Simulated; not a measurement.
# The hydrogen on a lattice site H_N in GaN (F-43m) at charge 0, part 2 of 2

Aim: the structure, spin and electronic states of H_N in GaN (F-43m) with charge 0. The model is a cell of 54 host atoms with 1 N taken out and 1 H put in.

Plane-wave PAW DFT, r2SCAN; relaxation and single points of a defect supercell.

So far: The starting structure; Relaxing the atoms, r2SCAN.

## Step 3: Single point on the relaxed structure

Level of this step: plane-wave PAW DFT, r2SCAN; single point of a neutral defect supercell on the structure relaxed with r2SCAN; PAW set soft_1.

This run also reports how far each state near the gap is spread.

q0.point/input.yaml

```yaml
crystal:
  checkpoint: "../q0.relax.run"
  host: checkpoint
basis:
  ecutwfc: 500
  xc_grid: 2
hamiltonian:
  xc: r2scan
  pseudopotentials: { kind: paw, paw: { folder: soft_1 } }
kpoints:
  mp_grid: { grid: [2, 2, 2], shift: [0.5, 0.5, 0.5] }
scf:
  occupations: { method: fixed }
  max_iter: 80
output:
  forces: true
  eigenvalues: true
  charged_corrections:
    epsilon: 6.0
    static_epsilon: 10.56
    defect_position: [0.416667, 0.416667, 0.416667]
  eigenstates: { localisation: true }
  populations: true
  band_densities: [{ bands: [v1, v1] }, { bands: [c1, c1] }]
  write_density: true
  write_potential: true
  volumetric_format: npy
checkpoint:
  read: "../q0.relax.run"
  write: "../q0.point.run"
  compress: false
  write_wavefunctions: false
  write_every: 100000
```

Command:

```sh
$ dft run input.yaml --threads 4 --pin off --max-ram 15073MiB --backend cpu --events-out ev --progress --plain --runs-dir out
```

Numbers of over 12 decimals in the logs are rounded to 6 here.

Output:

```text
[...]
crystal.checkpoint: the structure is that of <dir>, a `relax` run, at its step 11: its result, under r2scan at a charge of 0 e; 54 atoms read, 0 with a starting moment; crystal.structure_sha256 for this input is
[...]
Crystal: 54 atoms, lattice volume = 614.353 Å³
Basis set: ecut = 500 eV, 15593 PW (Γ), exchange–correlation on 144×144×144 points (8 copies of the dense FFT grid, shifted against one another)
Bands: 295, of which v1, the nominal top of the filled ones, is band 241 counted from 1 (240 counted from 0)
Symmetry: 1 space group operations
[...]
k-points: 4 of 8 (time reversal used)
[...]
Stability of the state it starts from, as read at its close in the unpolarized treatment: not read negative (Ritz values of 1 − χ₀K, real part plus size of imaginary part, from 1.1 to 1.4, by its mixing steps under no symmetry)
[...]
SCF iter   1: F=—  HF=-112388.984169 eV  |F-HF|=—  |Δ(HF+E_count)|=         —  Δρ=7.10e-7  dr2=3.41e-9  dr2_τ=3.81e-10  ethr=2.24e-12  ⟨swp⟩=3.0  Hψ=2907  notcnv=0
[...]
SCF iter   2: F=-112388.984169 eV  HF=-112388.984169 eV  |F-HF|=6.69e-10  |Δ(HF+E_count)|=   1.05e-9  Δρ=4.80e-7  dr2=1.60e-9  dr2_τ=2.52e-11  ethr=1.00e-12  ⟨swp⟩=6.0  Hψ=5290  notcnv=0
SCF 1 converged in 2 iterations: F = -112388.984169 eV  dr2 = 1.60e-9
[...]
SCF converged after 2 iterations
Free energy (F): -112388.984169 eV
[...]
Internal energy: -112388.984169 eV  (E = F + TS)
E sigma→0 (E₀):  -112388.984169 eV
Fermi energy:    10.488009 eV
[...]
--- Forces (eV/Å), atoms counted from 1 ---
  atom   1  Ga    -0.00047453    -0.00131518     0.00151234
  atom   2  N      0.00098319    -0.00146523     0.00088905
  [... 9 atoms left out ...]
  atom  12  N      0.00091372     0.00096664    -0.00285342
  [... 3 atoms left out ...]
  atom  16  N      0.00470287    -0.00380158    -0.00066952
  [... 9 atoms left out ...]
  atom  26  N     -0.00018123     0.00094810    -0.00113892
  atom  27  Ga     0.00081185    -0.00765971    -0.00288035
  atom  28  H      0.00085743     0.00142769     0.00031885
  atom  29  Ga     0.00826552     0.00047234    -0.00451101
  atom  30  N      0.00052647     0.00168519     0.00075432
  [... 2 atoms left out ...]
  atom  33  Ga     0.00264150     0.00281829    -0.00245529
  [... 6 atoms left out ...]
  atom  40  N      0.00102963     0.00029739    -0.00036947
  [... 4 atoms left out ...]
  atom  45  Ga     0.00719110    -0.00105528     0.00545038
  [... 9 atoms left out ...]
  max |Σ_I F_I| component: 5.63e-3 eV/Å
--- Band table (eV) ---
[...]
[... further k-points left out ...]
--- Löwdin populations: 54 sites ---
  site symbol       q [e]
     0     Ga     12.1634
     1      N      5.8067
  [... 9 atoms left out ...]
    11      N      5.8017
  [... 3 atoms left out ...]
    15      N      5.7904
  [... 9 atoms left out ...]
    25      N      5.7788
    26     Ga     12.4675
    27      H      1.1675
    28     Ga     12.4699
    29      N      5.7789
  [... 2 atoms left out ...]
    32     Ga     12.2278
  [... 6 atoms left out ...]
    39      N      5.7905
  [... 4 atoms left out ...]
    44     Ga     12.2277
  [... 9 atoms left out ...]
  spilling = 0.001648 (of n_electrons = 482.000000)
--- Band densities, each state counted as filled ---
  window                                       electrons  max residual (eV)  cut levels
  bands: [v1, v1]                               2.000000             3.4e-9           0
  bands: [c1, c1]                               2.000000             1.6e-5           0
```

Elapsed: 53 s, on 4 threads of Arm Neoverse V1, shared host; peak memory 4.2 GiB.

States next to the filling edge at the first k-point, on the run's own zero (eigenstates.tsv). The participation number counts the atoms that a state is spread over, of 54; bands count from 0.

```
spin  band  energy (eV)  occupation  participation  largest share on  share
both   235        8.594        2.00           33.0               N30   0.06
both   236        8.753        2.00           30.4               N54   0.06
both   237        8.761        2.00           32.9               N30   0.05
both   238        9.166        2.00           29.3                N6   0.05
both   239        9.178        2.00           29.2               N48   0.05
both   240       10.488        2.00           11.1              Ga27   0.18
both   241       12.297        0.00           50.3              Ga29   0.04
both   242       12.989        0.00           12.0              Ga45   0.15
both   243       13.093        0.00           17.9              Ga29   0.14
both   244       13.697        0.00           39.0              Ga27   0.07
both   245       13.994        0.00           49.1               Ga3   0.03
```

Under r2SCAN at the first k-point of a 2×2×2 shifted mesh, the highest filled state is spread over 11 of 54 atoms, and the lowest empty one, 1.81 eV above it, is spread over 50 of 54 atoms.

Löwdin populations of the atoms near the centre, and their excess over far atoms of the same element, which can also hold differences between inequivalent host sites (the log counts sites from 0):

```
atom  distance from the centre (Å)  electrons  excess
 H28                          1.16      1.167       -
Ga29                          1.81     12.470   0.305
Ga27                          1.82     12.467   0.302
Ga45                          2.09     12.228   0.062
Ga33                          2.10     12.228   0.062
 N30                          3.08      5.779  -0.027
 N26                          3.08      5.779  -0.027
 N16                          3.13      5.790  -0.016
```

Smooth density of the highest filled band in the ab plane at fractional z = 0.417, through the centre, with atoms of N and Ga within 0.45 Å of it.

Ten even steps from '_' (0.00 Å⁻³) to '@' (0.18 Å⁻³), each cell a mean:
```
______________________....____________________________
______________________________________________________
______________________________________________________
______________________________________________________
____________________..::..____________________________
____________________..::..____________________________
______..____________..--..____________________________
______________________....____________________________
______________________________________________________
______________________________________________________
______________________________________________________
______________....________..__________________________
::__::..____..::::::______..________________________..
==****@@::__..--++==--..____________..--::::..______..
::--::##==____--++##**--..____________........________
________::____..::++##++--..__________________________
__________________::++++--..__________________________
__________________..::--::..__________________________
________________________..____________________________
__________________....________________________________
__________________..**##::____________....____________
____________________::%%++..__________________________
____________________--**..____________________________
____________________..----____________________________
```
Columns run along a (9.5 Å), rows up along b (9.5 Å). Atoms in or near the plane, at fractional coordinates: N at (0.08, 0.08), N at (0.08, 0.42), N at (0.09, 0.75), N at (0.42, 0.08), Ga at (0.33, 0.33), N at (0.42, 0.75), N at (0.75, 0.09), N at (0.75, 0.42), N at (0.75, 0.75).

Smooth density of the lowest empty band in the ab plane at fractional z = 0.417, through the centre, with atoms of N and Ga within 0.45 Å of it.

Ten even steps from '0' (0.000 Å⁻³) to '9' (0.068 Å⁻³), each cell a mean:
```
100000000000000000000001221
100000000000000000000001222
100000000000000000000001122
000000000001000000000000011
002100000113200000011000000
015820000276300000013200000
015940000049300000012100000
001210122101200000000000000
000000256420000000000000000
000001368852000000000000000
000001247763100000000000000
000001234443100000000000000
112100123211011000111100000
246500133210012210176410000
133410123321125641048310000
000100012332236874101200000
000000000233335786300000000
000000000122223454210000000
000000000001112221000000000
000000000000000000010000000
011000000033100000277200000
022100000026400000168400000
013100000024210000011100000
000000000002100000000001111
```
Columns run along a (9.5 Å), rows up along b (9.5 Å). Atoms in or near the plane, at fractional coordinates: N at (0.08, 0.08), N at (0.08, 0.42), N at (0.09, 0.75), N at (0.42, 0.08), Ga at (0.33, 0.33), N at (0.42, 0.75), N at (0.75, 0.09), N at (0.75, 0.42), N at (0.75, 0.75).

Electrostatic potential energy in the ab plane at fractional z = 0.417, through the centre, with atoms of N and Ga within 0.45 Å of it. With pseudopotentials it is smooth inside the atoms' cores, unlike the true potential.

Values in eV, 13 rows by 16 columns, each cell a mean:
```
  2   8  12   9   3   4   4  11  11   3   7   1  10  12   5   5
  3   8  13  13  10   4   5  12  13  11   6   3  10  13  12   7
 -9 -20   5  11  11  -2 -28  -5  12  12   8 -22 -13  11  12  12
 -2 -31 -20   6   2   3 -20 -26   4   2   4 -13 -32  -3   4   4
  3   5   6   8   1   0   5   8   9   2   8   2   6   9   3   7
  2   7  13  13   9   4   7  12  13   9   3   2  10  13  11   4
 -7  -5  12  13  12  12  12  12  13  13   9 -10  -1  13  13  11
-13 -36  -9   6   5   9  13  13  11   8   7 -20 -36  -2   7   7
  2  -3   0   3  11  10   7  13  11   1   1   2  -5   2   2   5
  2   6  12  10   5   9   3  11  13   8   1   1   9  12   8   3
  1   5  12  13  12   5   1  11  13  13   9  -2   8  13  13  11
-16 -32  -2  10   9  -1 -33 -13  10  10   6 -30 -27   7  10  10
  1 -18 -11   4   2   2 -12 -21   4   1   3  -3 -18   1   2   3
```
Columns run along a (9.5 Å; values clipped at the 3rd and 97th percentile), rows up along b (9.5 Å). Atoms in or near the plane, at fractional coordinates: N at (0.08, 0.08), N at (0.08, 0.42), N at (0.09, 0.75), N at (0.42, 0.08), Ga at (0.33, 0.33), N at (0.42, 0.75), N at (0.75, 0.09), N at (0.75, 0.42), N at (0.75, 0.75).

## Step 4: Summary of results

```yaml
charge: 0
total_moment: none, the run has no spin polarisation
energy_gained_in_the_first_finished_relaxation_of_this_state_as_set_up: 2.45 eV, from the randomly displaced start
largest_displacement_from_the_ideal_sites: 1.16 Å
neighbours_of_h28: Ga 1.66, Ga 1.66, N 2.55, N 2.55, N 2.55, N 2.55 Å
move_of_h28_off_its_site: 1.16 Å
highest_filled_state_at_the_first_k_point: spread over 11 of 54 atoms
lowest_empty_state_at_the_first_k_point: 1.81 eV above it, spread over 50 of 54 atoms
```

What this shows: At charge 0 the cell relaxes by 2.45 eV from its start (a figure that depends in part on that start) in its first finished relaxation; after the last one (r2SCAN) atoms stand up to 1.16 Å from the ideal sites; at the first k-point the highest filled state is spread over 11 of 54 atoms and the lowest empty one lies 1.81 eV above it. place-levels (r2SCAN) holds charge 0 at 0 μB, and puts (+1/0) at 1.51 eV (no change of the lowest state) and (0/−1) at 2.54 eV (with band filling) above the valence top, with a gap of 2.17 eV. The energy fell by 2.448 eV from the randomly displaced start; against the sites as typed, H28 ends farthest off, by 1.16 Å, once the mean shift is taken out. H28 ends 1.16 Å from where it was put, so the defect's name tells the start alone. Limits: r2SCAN makes the gap too small and tends to spread out bound carriers.

[Logs are printed without paths, hosts, clocks, repeated set-up lines and the standing remarks that a program may print on its own settings, such as how far it seeks lower states.]

[Hosts, paths, dates, database ids (printed as entryN), source tags and the programs' standing remarks are cut or masked in the printed files.]

[A defect's name tells the site on which it was built; relaxed atoms can leave that site.]

[For some hosts the program warned that the k-mesh of the response run may be too coarse for force constants and the static dielectric constant; such warnings are not shown here.]
